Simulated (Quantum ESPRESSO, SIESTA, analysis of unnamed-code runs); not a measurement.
# V_O (site 2) in ZrO2 (P2_1/c): how far do the levels depend on the basis and the k-points? (SIESTA)

Question: at which Fermi levels does V_O (site 2) in ZrO2 (P2_1/c) change its charge, and how much of the answer depends on the basis and the k-points? The model is a cell of 96 host atoms with 1 O taken out.

Method: SIESTA numerical-orbital DFT, PBEsol, DZP basis, PseudoDojo 0.4.1 potentials converted to PSML; charged supercells in a uniform background, point-charge correction with alignment at far sites, in SIESTA 5.4.2.

## 1. The starting structure

The cell holds 95 atoms: 32 Zr and 63 O. Its edges and angles: a = 10.318 Å, b = 10.502 Å, c = 10.601 Å, α = 90.0°, β = 99.5°, γ = 90.0°. It derives from ZrO2 (space group P2_1/c). Nearest the centre at fractional (0.724, 0.371, 0.491): Zr51 at 2.16 Å, Zr49 at 2.19 Å, Zr61 at 2.24 Å, Zr87 at 2.25 Å, O71 at 2.55 Å, O66 at 2.60 Å, O56 at 2.65 Å, O67 at 2.65 Å.

The host's dielectric constants go in as inputs: principal values (4.97, 5.42, 5.43) for the electrons alone, principal values (16.75, 21.22, 23.28) with the ions, from a response run on this crystal (DFPT, PBEsol, Quantum ESPRESSO) at that run's own cell.

The cell's shortest repeat is 10.3 Å.

## 2. The host's cell

First the primitive cell comes to rest at this level; the supercell is built on it.

host.fdf reads:

```
SystemName                      ZrO2
SystemLabel                     host
NumberOfSpecies                 2
NumberOfAtoms                   12
%block ChemicalSpeciesLabel
  1   40 Zr
  2    8 O
%endblock ChemicalSpeciesLabel
LatticeConstant                 1.0 Ang
%block LatticeVectors
     5.153987800     0.000000000     0.000000000
     0.000000000     5.228108700     0.000000000
    -0.873866000     0.000000000     5.257567800
%endblock LatticeVectors
AtomicCoordinatesFormat         Fractional
%block AtomicCoordinatesAndAtomicSpecies
     0.723690830     0.957853430     0.790402410  1
     0.723690830     0.542146570     0.290402410  1
     0.276309170     0.457853430     0.709597590  1
     0.276309170     0.042146570     0.209597590  1
     0.069208600     0.166288060     0.843828130  2
     0.069208600     0.333711940     0.343828130  2
     0.550696970     0.257420440     0.021395670  2
     0.449303030     0.757420440     0.478604330  2
     0.550696970     0.242579560     0.521395670  2
     0.449303030     0.742579560     0.978604330  2
     0.930791400     0.666288060     0.656171870  2
     0.930791400     0.833711940     0.156171870  2
%endblock AtomicCoordinatesAndAtomicSpecies
%block kgrid.MonkhorstPack
    5   0   0  0.00
    0   5   0  0.00
    0   0   4  0.00
%endblock kgrid.MonkhorstPack
XC.Functional                   GGA
XC.Authors                      PBEsol
PAO.BasisSize                   DZP
PAO.EnergyShift                 0.005 Ry
Mesh.Cutoff                     300 Ry
OccupationFunction              FD
ElectronicTemperature           0.01 eV
MaxSCFIterations                150
SCF.MustConverge                true
SCF.Mixer.Method                Pulay
SCF.Mixer.Weight                0.2
SCF.Mixer.History               10
SCF.DM.Tolerance                1.0e-4
SCF.H.Tolerance                 1.0e-3 eV
WriteForces                     true
Charge.Mulliken                 end
Diag.ParallelOverK              true
MD.TypeOfRun                    Broyden
MD.Steps                        90
MD.MaxForceTol                  0.01 eV/Ang
MD.MaxDispl                     0.15 Ang
WriteCoorStep                   true
AtomCoorFormatOut               Fractional
MD.VariableCell                 true
MD.MaxStressTol                 0.1 GPa
```

On the command line:

```bash
OMP_NUM_THREADS=1 mpirun -n 4 siesta host.fdf > host.out
```

Output:

```text
Version         : 5.4.2

                           ***********************
                           *  WELCOME TO SIESTA  *
                           ***********************

[...]
reinit: Reading from file host.fdf

reinit: -----------------------------------------------------------------------
reinit: System Name: ZrO2
reinit: -----------------------------------------------------------------------
reinit: System Label: host
reinit: -----------------------------------------------------------------------

initatom: Reading input for the pseudopotentials and atomic orbitals ----------
Species number:   1 Atomic number:   40 Label: Zr
Species number:   2 Atomic number:    8 Label: O

[... pseudopotential checks and orbital generation ...]

prinput: Basis input

PAO.BasisType split

%block ChemicalSpeciesLabel
    1   40 Zr                      # Species index, atomic number, species label
    2    8 O                       # Species index, atomic number, species label
%endblock ChemicalSpeciesLabel

%block PAO.Basis                 # Define Basis set
# WARNING: This information might be incomplete!
Zr                    5                    # Species label, number of l-shells
 n=4   0   1                         # n, l, Nzeta
   3.360
   1.000
 n=5   0   2                         # n, l, Nzeta
   8.496      6.198
   1.000      1.000
 n=4   1   1                         # n, l, Nzeta
   3.882
   1.000
 n=5   1   1                         # n, l, Nzeta
   8.496
   1.000
 n=4   2   2                         # n, l, Nzeta
   6.844      4.603
[...]
O                     2                    # Species label, number of l-shells
 n=2   0   2                         # n, l, Nzeta
[...]
n=2   1   2 P   1                   # n, l, Nzeta, Polarization, NzetaPol
[...]
%endblock PAO.Basis

prinput: ----------------------------------------------------------------------

coor:   Atomic-coordinates input format  =     Fractional

[...]
siesta: System type = bulk

initatomlists: Number of atoms, orbitals, and projectors:     12   180   176

[... echo of the settings ...]

siesta: k-grid: Number of k-points = 53
siesta: k-points from Monkhorst-Pack grid
siesta: k-cutoff (effective) =    10.659 Ang
siesta: k-point supercell and displacements
siesta: k-grid:     5     0     0      0.000
siesta: k-grid:     0     5     0      0.000
siesta: k-grid:     0     0     4      0.000

diag: Algorithm                                     = D&C
diag: Absolute tolerance                            =  0.100E-15
diag: Orthogonalization factor                      =  0.100E-05

superc: Internal auxiliary supercell:     5 x     5 x     5  =     125
superc: Number of atoms, orbitals, and projectors:   1500  22500  22000

                     ====================================
                        Begin Broyden opt. move =      0
[...]
scf:    2    -9115.595423    -9115.595424    -9115.595424  0.000081 -5.879306  0.001783
   scf:    3    -9115.595424    -9115.595424    -9115.595424  0.000046 -5.879381  0.000163

SCF Convergence by DM+H criterion
max |DM_out - DM_in|         :     0.0000460057
max |H_out - H_in|      (eV) :     0.0001627417
SCF cycle converged after 3 iterations

Using DM_out to compute the final energy and forces

siesta: E_KS(eV) =            -9115.5954

siesta: Atomic forces (eV/Ang):
[...]
11   -0.005346   -0.009147    0.004538
    12   -0.005296    0.009228    0.004515
   Tot   -0.000027    0.000040   -0.000006
   Max    0.009228
   Res    0.004559    sqrt( Sum f_i^2 / 3N )
   Max    0.009228    constrained

Stress tensor Voigt[x,y,z,yz,xz,xy] (kbar):        0.82        0.00        0.67        0.00       -0.49       -0.00
(Free)E + p*V (eV/cell)    -9115.6394
Target enthalpy (eV/cell)    -9115.5954

siesta: Stress tensor (static) (eV/Ang**3):
[...]
siesta: Pressure (static):         -0.49695404  kBar

siesta: Stress tensor (total) (eV/Ang**3):
[...]
siesta: Pressure (total):         -0.49695404  kBar

outcoor: Relaxed atomic coordinates (fractional):
[...]
0.27789753    0.45750695    0.70984172   1       3  Zr
    0.27789703    0.04249362    0.20984158   1       4  Zr
[...]
0.92523049    0.65481433    0.66545354   2      11  O
    0.92523030    0.84518620    0.16545361   2      12  O

outcell: Unit cell vectors (Ang):
[...]
-0.000001    5.251008    0.000002
       -0.874208    0.000002    5.227891

outcell: Cell vector modules (Ang)   :    5.159161    5.251008    5.300480
outcell: Cell angles (23,13,12) (deg):     90.0000     99.4873     90.0000
outcell: Cell volume (Ang**3)        :    141.6301

[...]
siesta: Final energy (eV):
siesta:  Band Struct. =   -2134.905396
siesta:       Kinetic =    3974.702189
siesta:       Hartree =    1640.911136
[...]
siesta:         Exch. =   -1834.688108
siesta:         Corr. =    -150.935490
[...]
siesta:   Exch.-corr. =   -1985.623598
siesta:  Ion-electron =   -7472.860586
siesta:       Ion-ion =   -5272.724566
[...]
siesta:         Total =   -9115.595424
siesta:         Fermi =      -5.879381

siesta: Stress tensor (static) (eV/Ang**3):
siesta:     0.000510   -0.000001   -0.000308
siesta:    -0.000001    0.000000    0.000001
siesta:    -0.000308    0.000001    0.000420

siesta: Constrained stress tensor (static) (eV/Ang**3):
siesta:     0.000510   -0.000001   -0.000308
siesta:    -0.000001    0.000000    0.000001
siesta:    -0.000308    0.000001    0.000420

siesta: Cell volume =        141.630136 Ang**3

siesta: Pressure (static):
siesta:                Solid            Molecule  Units
siesta:          -0.00000338         -0.00000339  Ry/Bohr**3
siesta:          -0.00031017         -0.00031096  eV/Ang**3
siesta:          -0.49695404         -0.49821948  kBar

[...]
mulliken: Qtot =       96.000

Mulliken Atomic Populations:
Atom #   charge [q] valence [e]  Species
     1     1.522224   10.477776  Zr
     2     1.522224   10.477776  Zr
     3     1.522222   10.477778  Zr
     4     1.522224   10.477776  Zr
     5    -0.706524    6.706524  O
     6    -0.706524    6.706524  O
     7    -0.815701    6.815701  O
[...]
11    -0.706524    6.706524  O
    12    -0.706524    6.706524  O
 Total     0.000000

Job completed
```

It took 3.5 min on 4 MPI ranks of Arm Neoverse V2, shared host; peak memory 0.93 GiB; 14 min of CPU time.

The volume went from 141.67 to 141.63 Å³ (0.0 %) in 27 steps.

The relaxation ends with a largest force of 0.012 eV/Å.

## 3. Is the host at rest in this supercell?

The defect-free supercell is relaxed from atoms displaced by 0.05 Å at random. If the crystal tilts or distorts on its own, that energy would otherwise be counted to the defect.

host.fdf reads:

```
SystemName                      ZrO2
SystemLabel                     host
NumberOfSpecies                 2
NumberOfAtoms                   96
%block ChemicalSpeciesLabel
  1   40 Zr
  2    8 O
%endblock ChemicalSpeciesLabel
LatticeConstant                 1.0 Ang
%block LatticeVectors
    10.318322000    -0.000002000     0.001048000
    -0.000002000    10.502016000     0.000004000
    -1.748416000     0.000004000    10.455782000
%endblock LatticeVectors
AtomicCoordinatesFormat         Fractional
%block AtomicCoordinatesAndAtomicSpecies
     0.365631431     0.478267672     0.394179097  1
     0.360122339     0.266574460     0.144763962  1
     0.141994296     0.227310800     0.351995637  1
     0.141774364     0.017726059     0.103724669  1
[... 86 atom lines left out ...]
     0.772242603     0.626320267     0.508871070  2
     0.727008555     0.877084738     0.738834858  2
     0.775965331     0.621459963     0.763310093  2
     0.720649927     0.874640638     0.990891140  2
     0.958283008     0.825163060     0.832103932  2
     0.963741926     0.927056562     0.581673321  2
%endblock AtomicCoordinatesAndAtomicSpecies
%block kgrid.MonkhorstPack
    1   0   0  0.25
    0   1   0  0.25
    0   0   1  0.25
%endblock kgrid.MonkhorstPack
XC.Functional                   GGA
XC.Authors                      PBEsol
PAO.BasisSize                   DZP
PAO.EnergyShift                 0.005 Ry
Mesh.Cutoff                     300 Ry
OccupationFunction              FD
ElectronicTemperature           0.01 eV
MaxSCFIterations                150
SCF.MustConverge                true
SCF.Mixer.Method                Pulay
SCF.Mixer.Weight                0.2
SCF.Mixer.History               10
SCF.DM.Tolerance                3.0e-4
SCF.H.Tolerance                 3.0e-3 eV
WriteForces                     true
Charge.Mulliken                 end
MD.TypeOfRun                    Broyden
MD.Steps                        90
MD.MaxForceTol                  0.02 eV/Ang
MD.MaxDispl                     0.15 Ang
WriteCoorStep                   true
AtomCoorFormatOut               Fractional
```

Output:

```text
Version         : 5.4.2

                           ***********************
                           *  WELCOME TO SIESTA  *
                           ***********************

[...]
reinit: Reading from file host.fdf

reinit: -----------------------------------------------------------------------
reinit: System Name: ZrO2
reinit: -----------------------------------------------------------------------
reinit: System Label: host
reinit: -----------------------------------------------------------------------

initatom: Reading input for the pseudopotentials and atomic orbitals ----------
Species number:   1 Atomic number:   40 Label: Zr
Species number:   2 Atomic number:    8 Label: O

[... pseudopotential checks and orbital generation ...]

prinput: Basis input

PAO.BasisType split

%block ChemicalSpeciesLabel
    1   40 Zr                      # Species index, atomic number, species label
    2    8 O                       # Species index, atomic number, species label
%endblock ChemicalSpeciesLabel

%block PAO.Basis                 # Define Basis set
# WARNING: This information might be incomplete!
[...]
siesta:         Exch. =  -14677.145091
siesta:         Corr. =   -1207.460345
[...]
siesta:   Exch.-corr. =  -15884.605436
siesta:  Ion-electron =  -59770.096521
siesta:       Ion-ion =  -42187.626751
[...]
siesta:         Total =  -72924.778897
siesta:         Fermi =      -5.875447

siesta: Stress tensor (static) (eV/Ang**3):
siesta:     0.001124    0.000047   -0.000486
siesta:     0.000047    0.000184   -0.000158
siesta:    -0.000486   -0.000158    0.001550

siesta: Cell volume =       1133.041059 Ang**3

siesta: Pressure (static):
siesta:                Solid            Molecule  Units
siesta:          -0.00001038         -0.00001001  Ry/Bohr**3
siesta:          -0.00095298         -0.00091874  eV/Ang**3
siesta:          -1.52684271         -1.47198389  kBar

[...]
mulliken: Qtot =      768.000

Mulliken Atomic Populations:
Atom #   charge [q] valence [e]  Species
     1     1.522802   10.477198  Zr
     2     1.522950   10.477050  Zr
     3     1.522571   10.477429  Zr
[...]
5    -0.706728    6.706728  O
     6    -0.706729    6.706729  O
     7    -0.815781    6.815781  O
[...]
87     1.522306   10.477694  Zr
    88     1.522341   10.477659  Zr
[...]
95    -0.706712    6.706712  O
    96    -0.706641    6.706641  O
 Total    -0.000000

Job completed
```

Wall time 15 min (4 MPI ranks); peak memory 2.4 GiB; 59 min of CPU time.

After 12 steps the atoms stand at most 0.02 Å from their symmetric sites, so the symmetric structure holds.

## 4. Band edges

Levels are counted from the valence top, which comes from the unit cell, dense mesh; the energy of the host comes from the defect-free supercell at the defects' own k-points, so that the host's part of the sampling error cancels.

host.fdf reads:

```
SystemName                      ZrO2
SystemLabel                     host
NumberOfSpecies                 2
NumberOfAtoms                   12
%block ChemicalSpeciesLabel
  1   40 Zr
  2    8 O
%endblock ChemicalSpeciesLabel
LatticeConstant                 1.0 Ang
%block LatticeVectors
     5.159161000    -0.000001000     0.000524000
    -0.000001000     5.251008000     0.000002000
    -0.874208000     0.000002000     5.227891000
%endblock LatticeVectors
AtomicCoordinatesFormat         Fractional
%block AtomicCoordinatesAndAtomicSpecies
     0.722101366     0.957508947     0.790158920  1
     0.722102136     0.542493202     0.290158217  1
     0.277897476     0.457506989     0.709841783  1
     0.277896987     0.042493529     0.209841655  1
     0.074768961     0.154814734     0.834546189  2
     0.074769196     0.345186563     0.334546212  2
     0.552396510     0.258023130     0.017318844  2
     0.447602959     0.758023123     0.482681437  2
     0.552396298     0.241977448     0.517318754  2
     0.447602941     0.741977442     0.982681347  2
     0.925230578     0.654814389     0.665453597  2
     0.925230231     0.845186218     0.165453620  2
%endblock AtomicCoordinatesAndAtomicSpecies
%block kgrid.MonkhorstPack
    6   0   0  0.00
    0   6   0  0.00
    0   0   6  0.00
%endblock kgrid.MonkhorstPack
XC.Functional                   GGA
XC.Authors                      PBEsol
PAO.BasisSize                   DZP
PAO.EnergyShift                 0.005 Ry
Mesh.Cutoff                     300 Ry
OccupationFunction              FD
ElectronicTemperature           0.01 eV
MaxSCFIterations                150
SCF.MustConverge                true
SCF.Mixer.Method                Pulay
SCF.Mixer.Weight                0.2
SCF.Mixer.History               10
SCF.DM.Tolerance                1.0e-4
SCF.H.Tolerance                 1.0e-3 eV
WriteForces                     true
Charge.Mulliken                 end
```

On the command line:

```bash
OMP_NUM_THREADS=1 siesta host.fdf > host.out
```

Output:

```text
Version         : 5.4.2

                           ***********************
                           *  WELCOME TO SIESTA  *
                           ***********************

[...]
reinit: Reading from file host.fdf

reinit: -----------------------------------------------------------------------
reinit: System Name: ZrO2
reinit: -----------------------------------------------------------------------
reinit: System Label: host
reinit: -----------------------------------------------------------------------

initatom: Reading input for the pseudopotentials and atomic orbitals ----------
Species number:   1 Atomic number:   40 Label: Zr
Species number:   2 Atomic number:    8 Label: O

[... pseudopotential checks and orbital generation ...]

prinput: Basis input

PAO.BasisType split

%block ChemicalSpeciesLabel
    1   40 Zr                      # Species index, atomic number, species label
    2    8 O                       # Species index, atomic number, species label
%endblock ChemicalSpeciesLabel

%block PAO.Basis                 # Define Basis set
# WARNING: This information might be incomplete!
[...]
siesta:       Hartree =    1640.907803
siesta:         Exch. =   -1834.687197
siesta:         Corr. =    -150.935496
siesta:   Exch.-corr. =   -1985.622693
siesta:  Ion-electron =   -7472.853364
siesta:       Ion-ion =   -5272.724637
siesta:         Total =   -9115.595421
siesta:         Fermi =      -5.909831
[...]
siesta: Stress tensor (static) (eV/Ang**3):
siesta:     0.000509   -0.000001   -0.000307
siesta:    -0.000001   -0.000001    0.000001
siesta:    -0.000307    0.000001    0.000420
[...]
siesta: Cell volume =        141.630132 Ang**3
[...]
siesta: Pressure (static):
siesta:                Solid            Molecule  Units
siesta:          -0.00000337         -0.00000337  Ry/Bohr**3
siesta:          -0.00030923         -0.00030972  eV/Ang**3
siesta:          -0.49543609         -0.49623098  kBar
[...]
mulliken: Qtot =       96.000

Mulliken Atomic Populations:
Atom #   charge [q] valence [e]  Species
     1     1.522189   10.477811  Zr
     2     1.522188   10.477812  Zr
     3     1.522188   10.477812  Zr
     4     1.522189   10.477811  Zr
     5    -0.706520    6.706520  O
     6    -0.706519    6.706519  O
     7    -0.815670    6.815670  O
[...]
11    -0.706520    6.706520  O
    12    -0.706519    6.706519  O
 Total     0.000000

Job completed
```

Run time: 94 s. Hardware: 1 MPI rank; peak memory 0.35 GiB.

The gap at this level is 3.29 eV.

Test of the sampling: at one point at (¼, ¼, ¼) the host's energy lies under 1 meV an atom below its value on the primitive cell's dense mesh, close enough for the relaxations.

(Part 1 of 4 ends here.)

[Logs are printed without paths, hosts, clocks, repeated set-up lines and the standing remarks that a program may print on its own settings, such as how far it seeks lower states.]

[Hosts, paths, dates, database ids (printed as entryN), source tags and the programs' standing remarks are cut or masked in the printed files.]

[For some hosts the program warned that the k-mesh of the response run may be too coarse for force constants and the static dielectric constant; such warnings are not shown here.]

[Charge tables in the logs are Mulliken or Hirshfeld populations, whose sizes and signs can differ; where basis functions stand at a vacancy, SIESTA counts their charge against the missing atom's valence.]

[In relaxation paths of CP2K, step 0 can be the structure after the first move, since the trajectory file begins there, and the last row can be the final structure solved once more.]

[This study's Quantum ESPRESSO runs used version 7.5.]
